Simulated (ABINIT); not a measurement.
# Mg2Si (Fm-3m): G0W0 with ABINIT, start to end

How does a plane-wave GW calculation on Mg2Si (Fm-3m) run from the first input to the gap?

Main program and level: ABINIT 10.8.3; PBE and many-body steps on it, plane waves.

**1. Starting point**

It takes space group Fm-3m (No. 225, cubic). Conventional cell: a = 6.350 Å, b = 6.350 Å, c = 6.350 Å, α = 90.00°, β = 90.00°, γ = 90.00°. Nearest to Mg lie 4 Si at 2.75 Å. Nearest to Si lie 8 Mg at 2.75 Å. Farther neighbours are not listed.

The cell and positions come from the Crystallography Open Database and are kept as given unless a step says otherwise.

**2. Ground state**

This step: ABINIT 10.8.3; DFT, PBE, plane waves, norm-conserving pseudopotentials.

The ground-state density comes first.

run.abi reads:

```
acell 3*1.0 Angstrom
rprim 
  -0.000000000000 3.175000000000 3.175000000000
  3.175000000000 -0.000000000000 3.175000000000
  3.175000000000 3.175000000000 -0.000000000000
ntypat 2
znucl 12 14
natom 3
typat 1 1 2
xred 
  0.250000000000 0.250000000000 0.250000000000
  0.750000000000 0.750000000000 0.750000000000
  0.000000000000 0.000000000000 0.000000000000
pp_dirpath "pseudos"
pseudos "Mg.upf, Si.upf"
ecut 38
ngkpt 6 6 6
nshiftk 1
shiftk 0 0 0
kptopt 1
chksymbreak 0
nband 17
occopt 1
tolvrs 1e-10
nstep 60
prtwf 0
indata_prefix "in"
outdata_prefix "out"
tmpdata_prefix "tmp"
```

Command:

```
> OMP_NUM_THREADS=1 mpirun -n 8 abinit run.abi > log
```

Numbers of over 12 decimals in the logs are rounded to 6 here.

Log:

```text
.Version 10.8.3 of ABINIT. v10.8.2 released Aug 2026.

 Symmetries : space group Fm -3 m (#225); Bravais cF (face-center cubic)
================================================================================
 Values of the parameters that define the memory need of the present run
     intxc =       0    ionmov =       0      iscf =       7    lmnmax =       6
     lnmax =       6     mgfft =      48  mpssoang =       3    mqgrid =    3001
     natom =       3  nloc_mem =       1    nspden =       1   nspinor =       1
    nsppol =       1      nsym =      48    n1xccc =    2501    ntypat =       2
    occopt =       1   xclevel =       2
-    mband =          17        mffmem =           1         mkmem =           2
       mpw =        4852          nfft =      110592          nkpt =          16
================================================================================
  Rough estimation (10% accuracy) of disk space for files :
================================================================================

--------------------------------------------------------------------------------
------------- Echo of variables that govern the present computation ------------
--------------------------------------------------------------------------------
 -outvars: echo values of preprocessed input variables --------
            acell      1.8897261259E+00  1.8897261259E+00  1.8897261259E+00 Bohr

      chksymbreak           0
             ecut      3.80000000E+01 Hartree
-          fftalg         312

              ixc     -101130
              kpt      0.00000000E+00  0.00000000E+00  0.00000000E+00
                       1.66666667E-01  0.00000000E+00  0.00000000E+00
                       3.33333333E-01  0.00000000E+00  0.00000000E+00
                       5.00000000E-01  0.00000000E+00  0.00000000E+00
                       1.66666667E-01  1.66666667E-01  0.00000000E+00
                       3.33333333E-01  1.66666667E-01  0.00000000E+00
                       5.00000000E-01  1.66666667E-01  0.00000000E+00
                      -3.33333333E-01  1.66666667E-01  0.00000000E+00
                      -1.66666667E-01  1.66666667E-01  0.00000000E+00
   [... 5 further rows ...]
                      -3.33333333E-01  3.33333333E-01  1.66666667E-01
                      -3.33333333E-01  5.00000000E-01  1.66666667E-01
         kptrlatt        6    0    0      0    6    0      0    0    6
          kptrlen      5.09106738E+01
P           mkmem           2
            natom           3
            nband          17
            ngfft          48      48      48
             nkpt          16
            nstep          60
             nsym          48
           ntypat           2
              occ      2.000000  2.000000  2.000000  2.000000  2.000000  2.000000
                       2.000000  2.000000  2.000000  2.000000  2.000000  2.000000
                       0.000000  0.000000  0.000000  0.000000  0.000000
            prtwf           0
            rprim     -0.0000000000E+00  3.1750000000E+00  3.1750000000E+00
[...]
spgroup         225

           tolvrs      1.00000000E-10

             xred      2.5000000000E-01  2.5000000000E-01  2.5000000000E-01
[...]
znucl       12.00000   14.00000

================================================================================

 chkinp: Checking input parameters for consistency.

================================================================================
== DATASET  1 ==================================================================
-   mpi_nproc: 8, omp_nthreads: 1 (-1 if OMP is not activated)

--- !DatasetInfo
iteration_state: {dtset: 1, }
dimensions: {natom: 3, nkpt: 16, mband: 17, nsppol: 1, nspinor: 1, nspden: 1, mpw: 4852, }
cutoff_energies: {ecut:  38.0, pawecutdg:  -1.0, }
electrons: {nelect:   2.40000000E+01, charge:   0.00000000E+00, occopt:   1.00000000E+00, tsmear:   1.00000000E-02, }

 Real(R)+Recip(G) space primitive vectors, cartesian coordinates (Bohr,Bohr^-1):
 R(1)=  0.0000000  5.9998804  5.9998804  G(1)= -0.0833350  0.0833350  0.0833350
 R(2)=  5.9998804  0.0000000  5.9998804  G(2)=  0.0833350 -0.0833350  0.0833350
 R(3)=  5.9998804  5.9998804  0.0000000  G(3)=  0.0833350  0.0833350 -0.0833350
 Unit cell volume ucvol=  4.3197418E+02 bohr^3
 Angles (23,13,12)=  6.00000000E+01  6.00000000E+01  6.00000000E+01 degrees

 getcut: wavevector=  0.0000  0.0000  0.0000  ngfft=  48  48  48
         ecut(hartree)=     38.000   => boxcut(ratio)=   2.03858

--- Pseudopotential description ------------------------------------------------
- Mg Generated using ONCVPSP code by D. R. Hamann
- 12.00000  10.00000  171031                  znucl, zion, pspdat
12 -101130 1 -1 1510                          pspcod,pspxc,lmax,lloc,mmax
     nproj     2     2     0
  pspatm : epsatm=    9.22893308
         --- l  ekb(1:nproj) -->
[...]
pspatm: atomic psp has been read  and splines computed

- Si Generated using ONCVPSP code by D. R. Hamann
- 14.00000   4.00000  171031                  znucl, zion, pspdat
12 -101130 2 -1 1510                          pspcod,pspxc,lmax,lloc,mmax
     nproj     2     2     2
  pspatm : epsatm=    9.34321561
         --- l  ekb(1:nproj) -->
[...]
pspatm: atomic psp has been read  and splines computed

   6.67225963E+02                                ecore*ucvol(ha*bohr**3)
--------------------------------------------------------------------------------

_setup2: Arith. and geom. avg. npw (full set) are    4834.755    4834.745

================================================================================

--- !BeginCycle
iteration_state: {dtset: 1, }
solver: {iscf: 7, nstep: 60, nline: 4, wfoptalg: 0, }
tolerances: {tolvrs: 1.00E-10, }

     iter   Etot(hartree)      deltaE(h)  residm     vres2
 ETOT  1  -122.95561708975    -1.230E+02 2.446E-01 2.192E+02
 ETOT  2  -123.03980358774    -8.419E-02 4.649E-03 2.455E+00
 ETOT  3  -123.04006110809    -2.575E-04 9.601E-04 7.374E-02
 ETOT  4  -123.04006924573    -8.138E-06 4.068E-04 6.448E-03
 ETOT  5  -123.04007080526    -1.560E-06 9.430E-05 3.578E-04
 ETOT  6  -123.04007083043    -2.517E-08 1.900E-04 2.464E-05
 ETOT  7  -123.04007083137    -9.421E-10 2.941E-05 7.412E-07
 ETOT  8  -123.04007083139    -2.035E-11 5.923E-05 6.525E-09
 ETOT  9  -123.04007083140    -4.889E-12 8.535E-06 5.730E-11

 At SCF step    9       vres2   =  5.73E-11 < tolvrs=  1.00E-10 =>converged.

 Cartesian components of stress tensor (hartree/bohr^3)
  sigma(1 1)=  6.49940794E-06  sigma(3 2)=  0.00000000E+00
  sigma(2 2)=  6.49940794E-06  sigma(3 1)=  0.00000000E+00
  sigma(3 3)=  6.49940794E-06  sigma(2 1)=  0.00000000E+00

--- !ResultsGS
iteration_state: {dtset: 1, }
comment   : Summary of ground state results
lattice_vectors:
- [ -0.0000000,   5.9998804,   5.9998804, ]
- [  5.9998804,  -0.0000000,   5.9998804, ]
- [  5.9998804,   5.9998804,  -0.0000000, ]
lattice_lengths: [   8.48511,    8.48511,    8.48511, ]
lattice_angles: [ 60.000,  60.000,  60.000, ] # degrees, (23, 13, 12)
lattice_volume:   4.3197418E+02
convergence: {deltae: -4.889E-12, res2:  5.730E-11, residm:  8.535E-06, diffor: null, }
etotal    :  -1.23040071E+02
entropy   :   0.00000000E+00
fermie    :   1.51128634E-01
cartesian_stress_tensor: # hartree/bohr^3
- [  6.49940794E-06,   0.00000000E+00,   0.00000000E+00, ]
- [  0.00000000E+00,   6.49940794E-06,   0.00000000E+00, ]
- [  0.00000000E+00,   0.00000000E+00,   6.49940794E-06, ]
pressure_GPa:  -1.9122E-01
xred      :
- [  2.5000E-01,   2.5000E-01,   2.5000E-01, Mg]
- [  7.5000E-01,   7.5000E-01,   7.5000E-01, Mg]
- [  0.0000E+00,   0.0000E+00,   0.0000E+00, Si]
cartesian_forces: # hartree/bohr
- [ -6.42788360E-31,   1.75305916E-31,  -6.42788360E-31, ]
- [  2.33741222E-31,  -4.37905770E-47,   2.33741222E-31, ]
- [  4.09047138E-31,  -1.75305916E-31,   4.09047138E-31, ]
force_length_stats: {min:   3.30560006E-31, max:   9.25789347E-31, mean:   6.20269618E-31, }

 Integrated electronic density in atomic spheres:
 ------------------------------------------------
 Atom  Sphere_radius  Integrated_density
[...]
2        2.00000          8.29903553
    3        2.00000          1.73912541
================================================================================

 ----iterations are completed or convergence reached----

 Mean square residual over all n,k,spin=   80.745E-09; max=  85.352E-07
 reduced coordinates (array xred) for    3 atoms
       0.250000000000      0.250000000000      0.250000000000
       0.750000000000      0.750000000000      0.750000000000
       0.000000000000      0.000000000000      0.000000000000
 rms dE/dt=  4.7039E-30; max dE/dt=  1.2622E-29; dE/dt below (all hartree)
    1       0.000000000000      0.000000000000      0.000000000000
    2       0.000000000000      0.000000000000      0.000000000000
    3       0.000000000000      0.000000000000      0.000000000000

 cartesian coordinates (angstrom) at end:
    1      1.587500     1.587500     1.587500
    2      4.762500     4.762500     4.762500
    3      0.000000     0.000000     0.000000

 cartesian forces (hartree/bohr) at end:
    1     -0.000000     0.000000    -0.000000
    2      0.000000    -0.000000     0.000000
    3      0.000000    -0.000000     0.000000
 frms,max,avg= 3.8466827E-31 6.4278836E-31   0.000E+00  0.000E+00  0.000E+00 h/b

 cartesian forces (eV/Angstrom) at end:
    1     -0.000000     0.000000    -0.000000
    2      0.000000    -0.000000     0.000000
    3      0.000000    -0.000000     0.000000
 frms,max,avg= 1.9780438E-29 3.3053506E-29   0.000E+00  0.000E+00  0.000E+00 e/A
 length scales=  1.889726125908  1.889726125908  1.889726125908 bohr
              =  1.000000000000  1.000000000000  1.000000000000 angstroms
 prteigrs : about to open file out_EIG
 Fermi (or HOMO) energy (hartree) =   0.15113   Average Vxc (hartree)=  -0.32806
 Eigenvalues (hartree) for nkpt=  16  k points:
 kpt#   1, nband= 17, wtk=  0.00463, kpt=  0.0000  0.0000  0.0000 (reduced coord)
  -2.64100   -2.64089   -1.42005   -1.42005   -1.42005   -1.41952   -1.41952   -1.41952
  -0.18403    0.15113    0.15113    0.15113    0.21953    0.24535    0.24535    0.24535
   0.35959
 prteigrs : prtvol=0 or 1, do not print more k-points.

--- !EnergyTerms
iteration_state     : {dtset: 1, }
comment             : Components of total free energy in Hartree
kinetic             :  6.94273588482945E+01
hartree             :  4.62183647429207E+01
xc                  : -1.74090552035716E+01
Ewald energy        : -5.56922155105873E+01
psp_core            :  1.54459686978401E+00
local_psp           : -1.31589280604724E+02
non_local_psp       : -3.55398399735148E+01
total_energy        : -1.23040070831399E+02
total_energy_eV     : -3.34809089112605E+03
band_energy         : -2.74835027617160E+01

 Cartesian components of stress tensor (hartree/bohr^3)
  sigma(1 1)=  6.49940794E-06  sigma(3 2)=  0.00000000E+00
  sigma(2 2)=  6.49940794E-06  sigma(3 1)=  0.00000000E+00
  sigma(3 3)=  6.49940794E-06  sigma(2 1)=  0.00000000E+00

-Cartesian components of stress tensor (GPa)         [Pressure= -1.9122E-01 GPa]
- sigma(1 1)=  1.91219183E-01  sigma(3 2)=  0.00000000E+00
- sigma(2 2)=  1.91219183E-01  sigma(3 1)=  0.00000000E+00
- sigma(3 3)=  1.91219183E-01  sigma(2 1)=  0.00000000E+00

== END DATASET(S) ==============================================================
================================================================================

 -outvars: echo values of variables after computation  --------
           etotal     -1.2304007083E+02
            nband          17
             nkpt          16
          spgroup         225
 [... the other variables as echoed above ...]

 Calculation completed.
```

Run time: 7.5 s. Hardware: 8 MPI ranks of Arm Neoverse V1, shared host; peak memory 0.65 GiB.

Numbers from this step:

| Property | Result |
| --- | --- |
| total energy | -3348.0909 eV |
| gap | 0.2027 eV |
| k of the valence top | 0, 0, 0 |
| k of the conduction bottom | 0.5, 0.5, 0 |
| least direct gap | 1.861 eV |
| pressure | -0.1912 GPa |

The gap is indirect, with the least direct gap 1.66 eV higher.

The cutoff was set for levels, not for stress, so the pressure can be off by some GPa.

(Continued in part 2 of 3.)

[Paths, hosts, dates, memory and timing lines, banners, echoed tables and standing remarks are left out of the program output.]

[Logs are printed without paths, hosts, clocks, repeated set-up lines and the standing remarks that a program may print on its own settings, such as how far it seeks lower states.]

[Runs of the session that timed out or met a known fault of the program may be left out.]

[Hosts, paths, dates, database ids (printed as entryN), source tags and the programs' standing remarks are cut or masked in the printed files.]

[G0W0 gaps are taken among the corrected bands and points alone; a level outside them can change the order at an edge.]

[Where the unnamed code stands beside ABINIT at settings called matched, ABINIT's density can come from a denser mesh and the files from another edition; pairs whose starting gaps differed by over 0.03 eV were left out, so agreement reads better than it is.]
